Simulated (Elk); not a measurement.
**NaC: optical spectrum from first principles**

Wanted: where NaC starts to absorb, how strongly, and its refractive index. The cell comes from an older database entry, whose edges can differ from later determinations, mostly by under a per cent.

Calculated with Elk 11.2.3 (patched build); DFT, PBE, all-electron APW+lo, Dirac cores, scalar-relativistic bands, independent-particle optical response without local fields.

## 1. The structure

Symmetry: Immm, No. 71, orthorhombic system. The conventional cell has a = 4.189 Å, b = 5.386 Å, c = 6.401 Å, α = 90.00°, β = 90.00°, γ = 90.00°. Nearest to Na lie 6 C at 2.61 to 2.72 Å. C has 1 C at 1.20 Å and 6 Na at 2.61 to 2.72 Å nearest. Farther neighbours are not listed.

As a file:

```cif
data_structure
_symmetry_space_group_name_H-M 'P 1'
_symmetry_Int_Tables_number 1
_cell_length_a 4.6779
_cell_length_b 4.6779
_cell_length_c 4.6779
_cell_angle_alpha 126.798
_cell_angle_beta 109.701
_cell_angle_gamma 93.663
_cell_volume 72.21
loop_
_atom_site_label
_atom_site_type_symbol
_atom_site_fract_x
_atom_site_fract_y
_atom_site_fract_z
_atom_site_occupancy
Na1 Na 0.24460 0.24460 0.00000 1
Na2 Na 0.75540 0.75540 0.00000 1
C3 C 0.38860 0.00000 0.38860 1
C4 C 0.61140 0.00000 0.61140 1
```

## 2. Ground state

First the ground state: is it a metal or has it a gap?

This step: DFT, PBE, all-electron APW+lo, Dirac cores, scalar-relativistic bands, ground state (Elk 11.2.3 (patched build)).

elk.in

```
tasks
  0
  120

xctype
  20

nempty
  14

lorbcnd
  .true.

rgkmax
  7.0

swidth
  0.0018375

maxscl
  100

epsengy
  1e-05

sppath
  './'

avec
  -3.958314826947 5.089221426230 6.047785002946
  3.958314826947 -5.089221426230 6.047785002946
  3.958314826947 5.089221426230 -6.047785002946

atoms
  2
  'Na.in'
  2
  0.244600000000 0.244600000000 0.000000000000   0.000 0.000 0.000
  0.755400000000 0.755400000000 0.000000000000   0.000 0.000 0.000
  'C.in'
  2
  0.388600000000 0.000000000000 0.388600000000   0.000 0.000 0.000
  0.611400000000 0.000000000000 0.611400000000   0.000 0.000 0.000

ngridk
  6 6 6
```

Started as:

```sh
OMP_NUM_THREADS=2 elk
```

Numbers of over 12 decimals in the logs are rounded to 6 here.

Log:

```text
┌─────────────────────────┐
│ Elk code version 11.2.3 │
└─────────────────────────┘

All units are atomic (Hartree, Bohr, etc.)

┌─────────────────────────────────────────────────┐
│ Ground-state run starting from atomic densities │
└─────────────────────────────────────────────────┘

Lattice vectors :
  -3.958314827       5.089221426       6.047785003
   3.958314827      -5.089221426       6.047785003
   3.958314827       5.089221426      -6.047785003

Reciprocal lattice vectors :
 -0.1139002108E-16  0.6173031964      0.5194616958
  0.7936692231     -0.8226249005E-17  0.5194616958
  0.7936692231      0.6173031964     -0.2235155870E-16

Unit cell volume      :    487.3242411
Brillouin zone volume :   0.5090044626

Muffin-tin inner radius fraction :   0.1000000000E-01

Nuclei treated as point charges

Species : 1 (Na)
 parameters loaded from : Na.in
 name : sodium
 nuclear charge    :   -11.00000000
 electronic charge :    11.00000000
 atomic mass :    41907.78703
 muffin-tin radius :    2.200000000
 number of radial points in muffin-tin :    793
 inner part over the whole radius :   0.9883648912E-02
 number on inner part of muffin-tin    :    551
 approximate nuclear radius :   0.5574345702E-04
 number of mesh points to nuclear radius :    238
 atomic positions (lattice), magnetic fields (Cartesian) :
  1 :   0.24460000  0.24460000  0.00000000    0.00000000  0.00000000  0.00000000
  2 :  -0.24460000 -0.24460000  0.00000000    0.00000000  0.00000000  0.00000000

Species : 2 (C)
 parameters loaded from : C.in
 name : carbon
 nuclear charge    :   -6.000000000
 electronic charge :    6.000000000
 atomic mass :    21894.16674
 muffin-tin radius :    1.108878534
 number of radial points in muffin-tin :    593
 inner part over the whole radius :   0.9777379353E-02
 number on inner part of muffin-tin    :    399
 approximate nuclear radius :   0.4747601631E-04
 number of mesh points to nuclear radius :    171
 atomic positions (lattice), magnetic fields (Cartesian) :
  1 :   0.38860000  0.00000000  0.38860000    0.00000000  0.00000000  0.00000000
  2 :  -0.38860000  0.00000000 -0.38860000    0.00000000  0.00000000  0.00000000

Total number of atoms per unit cell :    4
Total muffin-tin volume :    100.6272226
 ratio of muffin-tin to unit cell volume :   0.2064892613

Spin treatment :
 spin-unpolarised

Number of Bravais lattice symmetries :    8
Number of crystal symmetries         :    8
Crystal has inversion symmetry
Real symmetric eigensolver will be used

k-point grid :      6     6     6
k-point offset :    0.000000000       0.000000000       0.000000000
k-point set is reduced with full crystal symmetry group
Total number of k-points :       46

Muffin-tin radius times maximum |G+k| :    7.000000000
 using average radius
Maximum |G+k| for APW functions       :    4.231040776
Maximum (1/2)|G+k|²                   :    8.950853025
Maximum |G| for potential and density :    12.00000000
Constant for pseudocharge density :    7
 order of it for each species :   14   8
 order of it for pair densities of each species (exact exchange by exxq0 0: 14) :   14   4
Radial integration step length :    1

G-vector grid sizes :     35    35    35
Number of G-vectors :    14195

Maximum angular momentum used for
 APW functions            :    8
 outer part of muffin-tin :    6
 inner part of muffin-tin :    2

Total nuclear charge    :   -34.00000000
Total core charge       :    8.000000000
Total valence charge    :    26.00000000
Total excess charge     :    0.000000000
Total electronic charge :    34.00000000

Effective Wigner radius, rₛ :    1.506896750

Number of empty states         :     56
Total number of valence states :     70
Total number of core states    :      8

Conduction state local-orbitals added automatically
Third-order local-orbitals added for an l without core states : F
Total number of local-orbitals :    222

Exchange-correlation functional :     20     0     0
 Perdew-Burke-Ernzerhof, Phys. Rev. Lett. 77, 3865 (1996)
 gradient requirement :    1
 generalised gradient approximation (GGA)

Smearing type :    3
 Fermi-Dirac
Smearing width :   0.1837500000E-02
Effective electronic temperature (K) :    580.2366081

Mixing type :    3
 Broyden mixing, J. Phys. A: Math. Gen. 17, L317 (1984)

Kohn-Sham potential initialised from atomic data

┌──────────────────────────────┐
│ Self-consistent loop started │
└──────────────────────────────┘

┌─────────────────┐
│ Loop number : 1 │
└─────────────────┘

Energies :
 Fermi                       :    -0.133042
 sum of occupied eigenvalues :     -210.85286818970
 electron kinetic            :      401.48608626755
 core electron kinetic       :      289.55035197753
 Coulomb                     :     -764.26696900282
 Coulomb potential           :     -557.30470977450
 nuclear-nuclear             :     -80.586803910176
 electron-nuclear            :     -811.73484101104
 Hartree                     :      128.05467591839
 Madelung                    :     -485.61461411557
 xc potential                :     -55.034244682753
 exchange                    :     -38.804154157907
 correlation                 :     -1.174957
 electron entropic           :    -0.43847766908916E-11
 total energy                :     -402.75999409304

Density of states at Fermi energy :   0.5450191843E-07
 (states/Hartree/unit cell)

Estimated indirect band gap :   0.2246923974
 from k-point 25 to k-point 20
Estimated direct band gap   :   0.2251039302
 at k-point 20

Charges :
 core                        :    8.000000000
 valence                     :    26.00000000
 interstitial                :    6.832624130
 muffin-tins (core leakage)
  species : 1 (Na)
   atom 1                    :    9.985800731     ( -0.9715865490E-07)
   atom 2                    :    9.985800731     ( -0.9715865490E-07)
  species : 2 (C)
   atom 1                    :    3.597887204     (  0.1396255901E-02)
   atom 2                    :    3.597887204     (  0.1396255901E-02)
 total in muffin-tins        :    27.16737587
 total calculated charge     :    33.99710978
 total charge                :    34.00000000
 error                       :   0.2890223322E-02

┌─────────────────┐
│ Loop number : 2 │
└─────────────────┘

Energies :
 Fermi                       :    -0.130090
 sum of occupied eigenvalues :     -210.80438832603
 electron kinetic            :      401.47940460777
 core electron kinetic       :      289.55070378952
 Coulomb                     :     -764.24152056774
 Coulomb potential           :     -557.32306851163
 nuclear-nuclear             :     -80.586803910176
 electron-nuclear            :     -811.66549513693
 Hartree                     :      128.01077847937
 Madelung                    :     -485.57998631192
 xc potential                :     -54.960724422180
 exchange                    :     -38.796990778112
 correlation                 :     -1.174833
 electron entropic           :    -0.43830899247754E-11
 total energy                :     -402.73393941877

Density of states at Fermi energy :   0.5450691021E-07
 (states/Hartree/unit cell)

Estimated indirect band gap :   0.2234250730
 from k-point 25 to k-point 20
Estimated direct band gap   :   0.2238417020
 at k-point 20

Charges :
 core                        :    8.000000000
 valence                     :    26.00000000
 interstitial                :    6.840575375
 muffin-tins (core leakage)
  species : 1 (Na)
   atom 1                    :    9.986811358     ( -0.9715865534E-07)
   atom 2                    :    9.986811358     ( -0.9715865534E-07)
  species : 2 (C)
   atom 1                    :    3.592900954     (  0.1396977542E-02)
   atom 2                    :    3.592900954     (  0.1396977542E-02)
 total in muffin-tins        :    27.15942463
 total calculated charge     :    33.99710879
 total charge                :    34.00000000
 error                       :   0.2891211209E-02

RMS change in Kohn-Sham potential (target) :    2.440202555     (  0.1000000000E-05)
Absolute change in total energy (target)   :   0.2605467426E-01 (  0.1000000000E-04)

[... 13 loops left out ...]

┌──────────────────┐
│ Loop number : 16 │
└──────────────────┘

Energies :
 Fermi                       :     0.34245509557607E-01
 sum of occupied eigenvalues :     -208.03021874334
 electron kinetic            :      401.14648096831
 core electron kinetic       :      289.42731971958
 Coulomb                     :     -762.61482293642
 Coulomb potential           :     -558.24586942702
 nuclear-nuclear             :     -80.586803910176
 electron-nuclear            :     -807.47746474667
 Hartree                     :      125.44944572043
 Madelung                    :     -483.49188822291
 xc potential                :     -50.930830284631
 exchange                    :     -38.375221490236
 correlation                 :     -1.171440
 electron entropic           :    -0.42605329320252E-11
 total energy                :     -401.01500301313

Density of states at Fermi energy :   0.5450514315E-07
 (states/Hartree/unit cell)

Estimated indirect band gap :   0.1348115200
 from k-point 25 to k-point 20
Estimated direct band gap   :   0.1359890132
 at k-point 20

Charges :
 core                        :    8.000000000
 valence                     :    26.00000000
 interstitial                :    7.244463782
 muffin-tins (core leakage)
  species : 1 (Na)
   atom 1                    :    10.05526282     ( -0.9715865756E-07)
   atom 2                    :    10.05526282     ( -0.9715865756E-07)
  species : 2 (C)
   atom 1                    :    3.322505286     (  0.1402017608E-02)
   atom 2                    :    3.322505286     (  0.1402017608E-02)
 total in muffin-tins        :    26.75553622
 total calculated charge     :    33.99712443
 total charge                :    34.00000000
 error                       :   0.2875565036E-02

RMS change in Kohn-Sham potential (target) :   0.3516468893E-06 (  0.1000000000E-05)
Absolute change in total energy (target)   :   0.3076054611E-05 (  0.1000000000E-04)

Convergence targets achieved

┌──────────────────┐
│ Loop number : 17 │
└──────────────────┘

Energies :
 Fermi                       :     0.34245500773422E-01
 sum of occupied eigenvalues :     -208.03022007902
 electron kinetic            :      401.14648017633
 core electron kinetic       :      289.42731950803
 Coulomb                     :     -762.61482297958
 Coulomb potential           :     -558.24586952265
 nuclear-nuclear             :     -80.586803910176
 electron-nuclear            :     -807.47746470365
 Hartree                     :      125.44944563425
 Madelung                    :     -483.49188821825
 xc potential                :     -50.930830732703
 exchange                    :     -38.375221469861
 correlation                 :     -1.171440
 electron entropic           :    -0.42605344278735E-11
 total energy                :     -401.01500382997

Density of states at Fermi energy :   0.5450515775E-07
 (states/Hartree/unit cell)

Estimated indirect band gap :   0.1348114236
 from k-point 25 to k-point 20
Estimated direct band gap   :   0.1359889187
 at k-point 20

Charges :
 core                        :    8.000000000
 valence                     :    26.00000000
 interstitial                :    7.244463743
 muffin-tins (core leakage)
  species : 1 (Na)
   atom 1                    :    10.05526283     ( -0.9715865534E-07)
   atom 2                    :    10.05526283     ( -0.9715865534E-07)
  species : 2 (C)
   atom 1                    :    3.322505295     (  0.1402017556E-02)
   atom 2                    :    3.322505295     (  0.1402017556E-02)
 total in muffin-tins        :    26.75553626
 total calculated charge     :    33.99712444
 total charge                :    34.00000000
 error                       :   0.2875564953E-02

┌──────────────────────────────┐
│ Self-consistent loop stopped │
└──────────────────────────────┘

Warning : levels lie under every linearisation energy and are empty :   -7.595122083      -4.070100000

Warning : core states of species 2 leak from the muffin-tin :   0.1402017556E-02

Wrote STATE.OUT
```

Run time: 76 s. Hardware: 2 threads of Intel Xeon Platinum 8488C (Sapphire Rapids), shared host; peak memory 0.17 GiB; 2.5 min of CPU time.

Numbers from this step:

| Item | Value |
| --- | --- |
| total energy | -401.0 Ha |
| Fermi energy | 0.9319 eV |
| DOS at the Fermi level | 2.00e-9 states/eV/cell |
| gap on the k-mesh | 3.668 eV |
| direct gap on the mesh | 3.700 eV |

There is a gap, 3.67 eV on this mesh (points off the mesh can give less), so no carriers' term is needed.

## 3. Independent particles

With the density converged, the vertical transitions are summed over the zone.

This step: DFT, PBE, all-electron APW+lo, Dirac cores, scalar-relativistic bands, independent-particle optical response without local fields (Elk 11.2.3 (patched build)).

Changes to elk.in since step 2:

```diff
@@ -1,4 +1,8 @@
 tasks
-  0
-  120
+  121
+
+optcomp
+  1 1
+  2 2
+  3 3
 
@@ -17,9 +21,7 @@
 swidth
-  0.0018375
+  0.0055124
 
-maxscl
-  100
-
-epsengy
-  1e-05
+wplot
+  400 100 0
+  0.0 1.10248
```

Started as:

```sh
OMP_NUM_THREADS=2 elk
```

Log:

```text
┌─────────────────────────────────┐
│ Elk code version 11.2.3 started │
└─────────────────────────────────┘

Info(readinput): the functional depends on the density's gradient
 muffin-tin radial points multiplied by    2.00000
 (not where nrmtscf is given)

┌────────────────────┐
│ Current task : 121 │
└────────────────────┘
Info(checkmt): changed muffin-tin radius of species 2 (C) from   1.8000 to   1.1089

Info(dielectric):
 dielectric tensor written to EPSILON_ij.OUT
 optical conductivity written to SIGMA_ij.OUT
 for components
  i = 1, j = 1
  i = 2, j = 2
  i = 3, j = 3

┌──────────────────┐
│ Elk code stopped │
└──────────────────┘
```

Run time: 5 s. Hardware: 2 threads; peak memory 0.04 GiB.

Read-outs, printed or worked out from the files:

- electronic dielectric constant ε∞, mean over x, y and z (by symmetry where fewer were run): 2.846
- centre of weight of the strongest loss peak in the window: 13.07 eV

The Im ε has structure finer than the step of the table below, so its rows give means over 1 eV, whole bins alone (the curve runs from 0 to 29.9 eV). Peaks (eV: height): E ∥ x 7.2: 5.08, 8.8: 3.89; E ∥ y 6.2: 8.17; E ∥ z 6.2: 3.18, 8.2: 4.80.

Sum at mesh points, not converged in k; values under the direct gap are tails of Lorentzian lines. Table of Im ε by photon energy; means over each step:

| photon energy (eV) | E ∥ x | E ∥ y | E ∥ z |
| --- | --- | --- | --- |
| 1 | 0.00794 | 0.0159 | 0.00911 |
| 2 | 0.0183 | 0.0380 | 0.0216 |
| 3 | 0.0368 | 0.0815 | 0.0487 |
| 4 | 0.120 | 0.286 | 0.246 |
| 5 | 0.545 | 1.66 | 0.982 |
| 6 | 1.70 | 7.24 | 2.31 |
| 7 | 4.07 | 5.78 | 2.81 |
| 8 | 3.01 | 3.20 | 3.87 |
| 9 | 3.42 | 1.52 | 2.87 |
| 10 | 1.93 | 1.05 | 1.62 |
| 11 | 1.06 | 1.27 | 1.06 |
| 12 | 0.896 | 0.613 | 0.839 |
| 13 | 0.487 | 0.213 | 0.619 |
| 14 | 0.348 | 0.288 | 0.456 |
| 15 | 0.352 | 0.263 | 0.363 |
| 16 | 0.308 | 0.216 | 0.456 |
| 17 | 0.319 | 0.441 | 0.418 |
| 18 | 0.456 | 0.579 | 0.366 |
| 19 | 0.468 | 0.388 | 0.347 |
| 20 | 0.299 | 0.216 | 0.320 |
| 21 | 0.203 | 0.197 | 0.249 |
| 22 | 0.174 | 0.145 | 0.227 |
| 23 | 0.150 | 0.144 | 0.189 |
| 24 | 0.0999 | 0.127 | 0.149 |
| 25 | 0.102 | 0.170 | 0.110 |
| 26 | 0.117 | 0.272 | 0.116 |
| 27 | 0.150 | 0.220 | 0.118 |
| 28 | 0.149 | 0.151 | 0.113 |
| 29 | 0.185 | 0.138 | 0.166 |

The reflectivity at normal incidence has structure finer than the step of the table below, so its rows give means over 1 eV, whole bins alone (the curve runs from 0 to 29.9 eV). Peaks (eV: height): E ∥ x 7.3: 25.8, 10.1: 36.7, 12.8: 18.9; E ∥ y 6.5: 36.1, 7.9: 43.1, 12.0: 38.2; E ∥ z 6.2: 17.5, 8.4: 27.8, 9.2: 27.9, 10.1: 27.5, 10.9: 19.8, 12.8: 14.2.

Sum at mesh points, not converged in k. Reflectivity at normal incidence against photon energy; means over each step:

| photon energy (eV) | E ∥ x (%) | E ∥ y (%) | E ∥ z (%) |
| --- | --- | --- | --- |
| 1 | 5.54 | 8.71 | 5.78 |
| 2 | 5.90 | 9.40 | 6.20 |
| 3 | 6.64 | 10.8 | 7.11 |
| 4 | 8.07 | 13.8 | 8.85 |
| 5 | 10.9 | 20.7 | 12.3 |
| 6 | 14.3 | 31.5 | 14.7 |
| 7 | 21.8 | 33.8 | 14.8 |
| 8 | 16.7 | 40.5 | 21.2 |
| 9 | 23.3 | 32.6 | 25.5 |
| 10 | 31.4 | 20.5 | 22.9 |
| 11 | 18.4 | 20.2 | 17.1 |
| 12 | 16.1 | 33.4 | 10.7 |
| 13 | 13.8 | 15.3 | 10.6 |
| 14 | 5.45 | 3.65 | 5.01 |
| 15 | 2.72 | 2.59 | 2.63 |
| 16 | 1.81 | 0.988 | 2.24 |
| 17 | 1.02 | 1.28 | 2.54 |
| 18 | 1.93 | 4.11 | 1.96 |
| 19 | 2.46 | 3.59 | 1.77 |
| 20 | 2.67 | 1.91 | 1.64 |
| 21 | 1.34 | 1.32 | 1.30 |
| 22 | 0.904 | 0.761 | 1.08 |
| 23 | 0.727 | 0.505 | 0.816 |
| 24 | 0.374 | 0.358 | 0.674 |
| 25 | 0.227 | 0.253 | 0.371 |
| 26 | 0.166 | 0.726 | 0.239 |
| 27 | 0.197 | 0.678 | 0.208 |
| 28 | 0.200 | 0.545 | 0.141 |
| 29 | 0.266 | 0.319 | 0.207 |

The loss function −Im 1/ε at q → 0 has structure finer than the step of the table below, so its rows give means over 1 eV, whole bins alone (the curve runs from 0 to 29.9 eV). Peaks (eV: height): E ∥ x 12.9: 2.13, 19.6: 0.923; E ∥ y 12.7: 3.95, 18.0: 1.05; E ∥ z 11.6: 1.22, 13.1: 1.60, 14.3: 1.17, 16.8: 0.798.

Sum at mesh points, not converged in k; values under the direct gap are tails of Lorentzian lines. Table of loss function −Im 1/ε at q → 0 by energy loss; means over each step:

| energy loss (eV) | E ∥ x | E ∥ y | E ∥ z |
| --- | --- | --- | --- |
| 1 | 0.00116 | 0.00139 | 0.00128 |
| 2 | 0.00250 | 0.00299 | 0.00281 |
| 3 | 0.00442 | 0.00521 | 0.00539 |
| 4 | 0.0114 | 0.0122 | 0.0207 |
| 5 | 0.0337 | 0.0297 | 0.0525 |
| 6 | 0.0769 | 0.0931 | 0.117 |
| 7 | 0.148 | 0.173 | 0.192 |
| 8 | 0.261 | 0.254 | 0.193 |
| 9 | 0.284 | 0.535 | 0.350 |
| 10 | 0.498 | 0.910 | 0.623 |
| 11 | 0.937 | 0.768 | 0.966 |
| 12 | 1.12 | 1.54 | 1.08 |
| 13 | 1.76 | 2.54 | 1.39 |
| 14 | 1.16 | 0.862 | 1.07 |
| 15 | 0.747 | 0.676 | 0.720 |
| 16 | 0.577 | 0.369 | 0.633 |
| 17 | 0.411 | 0.393 | 0.704 |
| 18 | 0.574 | 0.824 | 0.610 |
| 19 | 0.665 | 0.876 | 0.577 |
| 20 | 0.703 | 0.517 | 0.548 |
| 21 | 0.415 | 0.403 | 0.454 |
| 22 | 0.314 | 0.259 | 0.397 |
| 23 | 0.260 | 0.223 | 0.319 |
| 24 | 0.152 | 0.183 | 0.252 |
| 25 | 0.137 | 0.187 | 0.165 |
| 26 | 0.143 | 0.344 | 0.154 |
| 27 | 0.173 | 0.320 | 0.151 |
| 28 | 0.173 | 0.236 | 0.133 |
| 29 | 0.208 | 0.188 | 0.181 |

Optical constants at common wavelengths, from n + ik = √ε:

| wavelength (nm) | n x | k x | R (%) x | 1/α x | n y | k y | R (%) y | 1/α y |
| --- | --- | --- | --- | --- | --- | --- | --- | --- |
| 1550 | 1.61 | 0.002 | 5.5 | 64 µm | 1.83 | 0.003 | 8.6 | 37 µm |
| 800 | 1.63 | 0.004 | 5.7 | 16 µm | 1.86 | 0.007 | 9.0 | 9.0 µm |
| 633 | 1.64 | 0.005 | 5.9 | 9.4 µm | 1.88 | 0.010 | 9.3 | 5.2 µm |
| 532 | 1.65 | 0.007 | 6.1 | 6.2 µm | 1.91 | 0.012 | 9.7 | 3.4 µm |
| 365 | 1.72 | 0.014 | 7.1 | 2.1 µm | 2.04 | 0.027 | 11.7 | 1.1 µm |
| 308 | 1.80 | 0.037 | 8.1 | 657 nm | 2.18 | 0.070 | 13.8 | 348 nm |
| 193 | 2.15 | 0.526 | 15.6 | 29 nm | 2.22 | 1.774 | 34.3 | 8.7 nm |

Below the direct gap, k and the depth come from the tails of the Lorentzian lines, not from transitions.

Rows near the edge hang on the gap, which this functional as a rule makes too small, and phonon-assisted absorption is left out.

## 4. Results

```json
{
  "electronic dielectric constant ε∞, mean over x, y and z (by symmetry where fewer were run) (independent particles)": "2.85",
  "centre of weight of the strongest loss peak in the window, first axis": "13.1 eV"
}
```

In words: At this level (PBE, independent particles) NaC has a mean ε∞ = 2.85 and n = 1.61 at 1550 nm (E ∥ x). On the mesh the gap is 3.67 eV and the least direct gap 3.70 eV. The static values by axis are 2.58 (x), 3.32 (y), 2.64 (z). Excitons and phonon-assisted transitions are missing, and so are local fields; PBE gaps are as a rule too small, which pulls the onset down and ε∞ up. The sum runs over mesh points 0.32 Å⁻¹ apart with no interpolation, so peaks are partly noise of the mesh and static values carry its error. Besides steps told in other documents, this task had 1 step that the program refused or didn't finish; those not told in a step above aren't shown.

[Machine, clock and banner lines and Python warnings are left out of the logs.]

[Logs are printed without paths, hosts, clocks, repeated set-up lines and the standing remarks that a program may print on its own settings, such as how far it seeks lower states.]

[Hosts, paths, dates, database ids (printed as entryN), source tags and the programs' standing remarks are cut or masked in the printed files.]
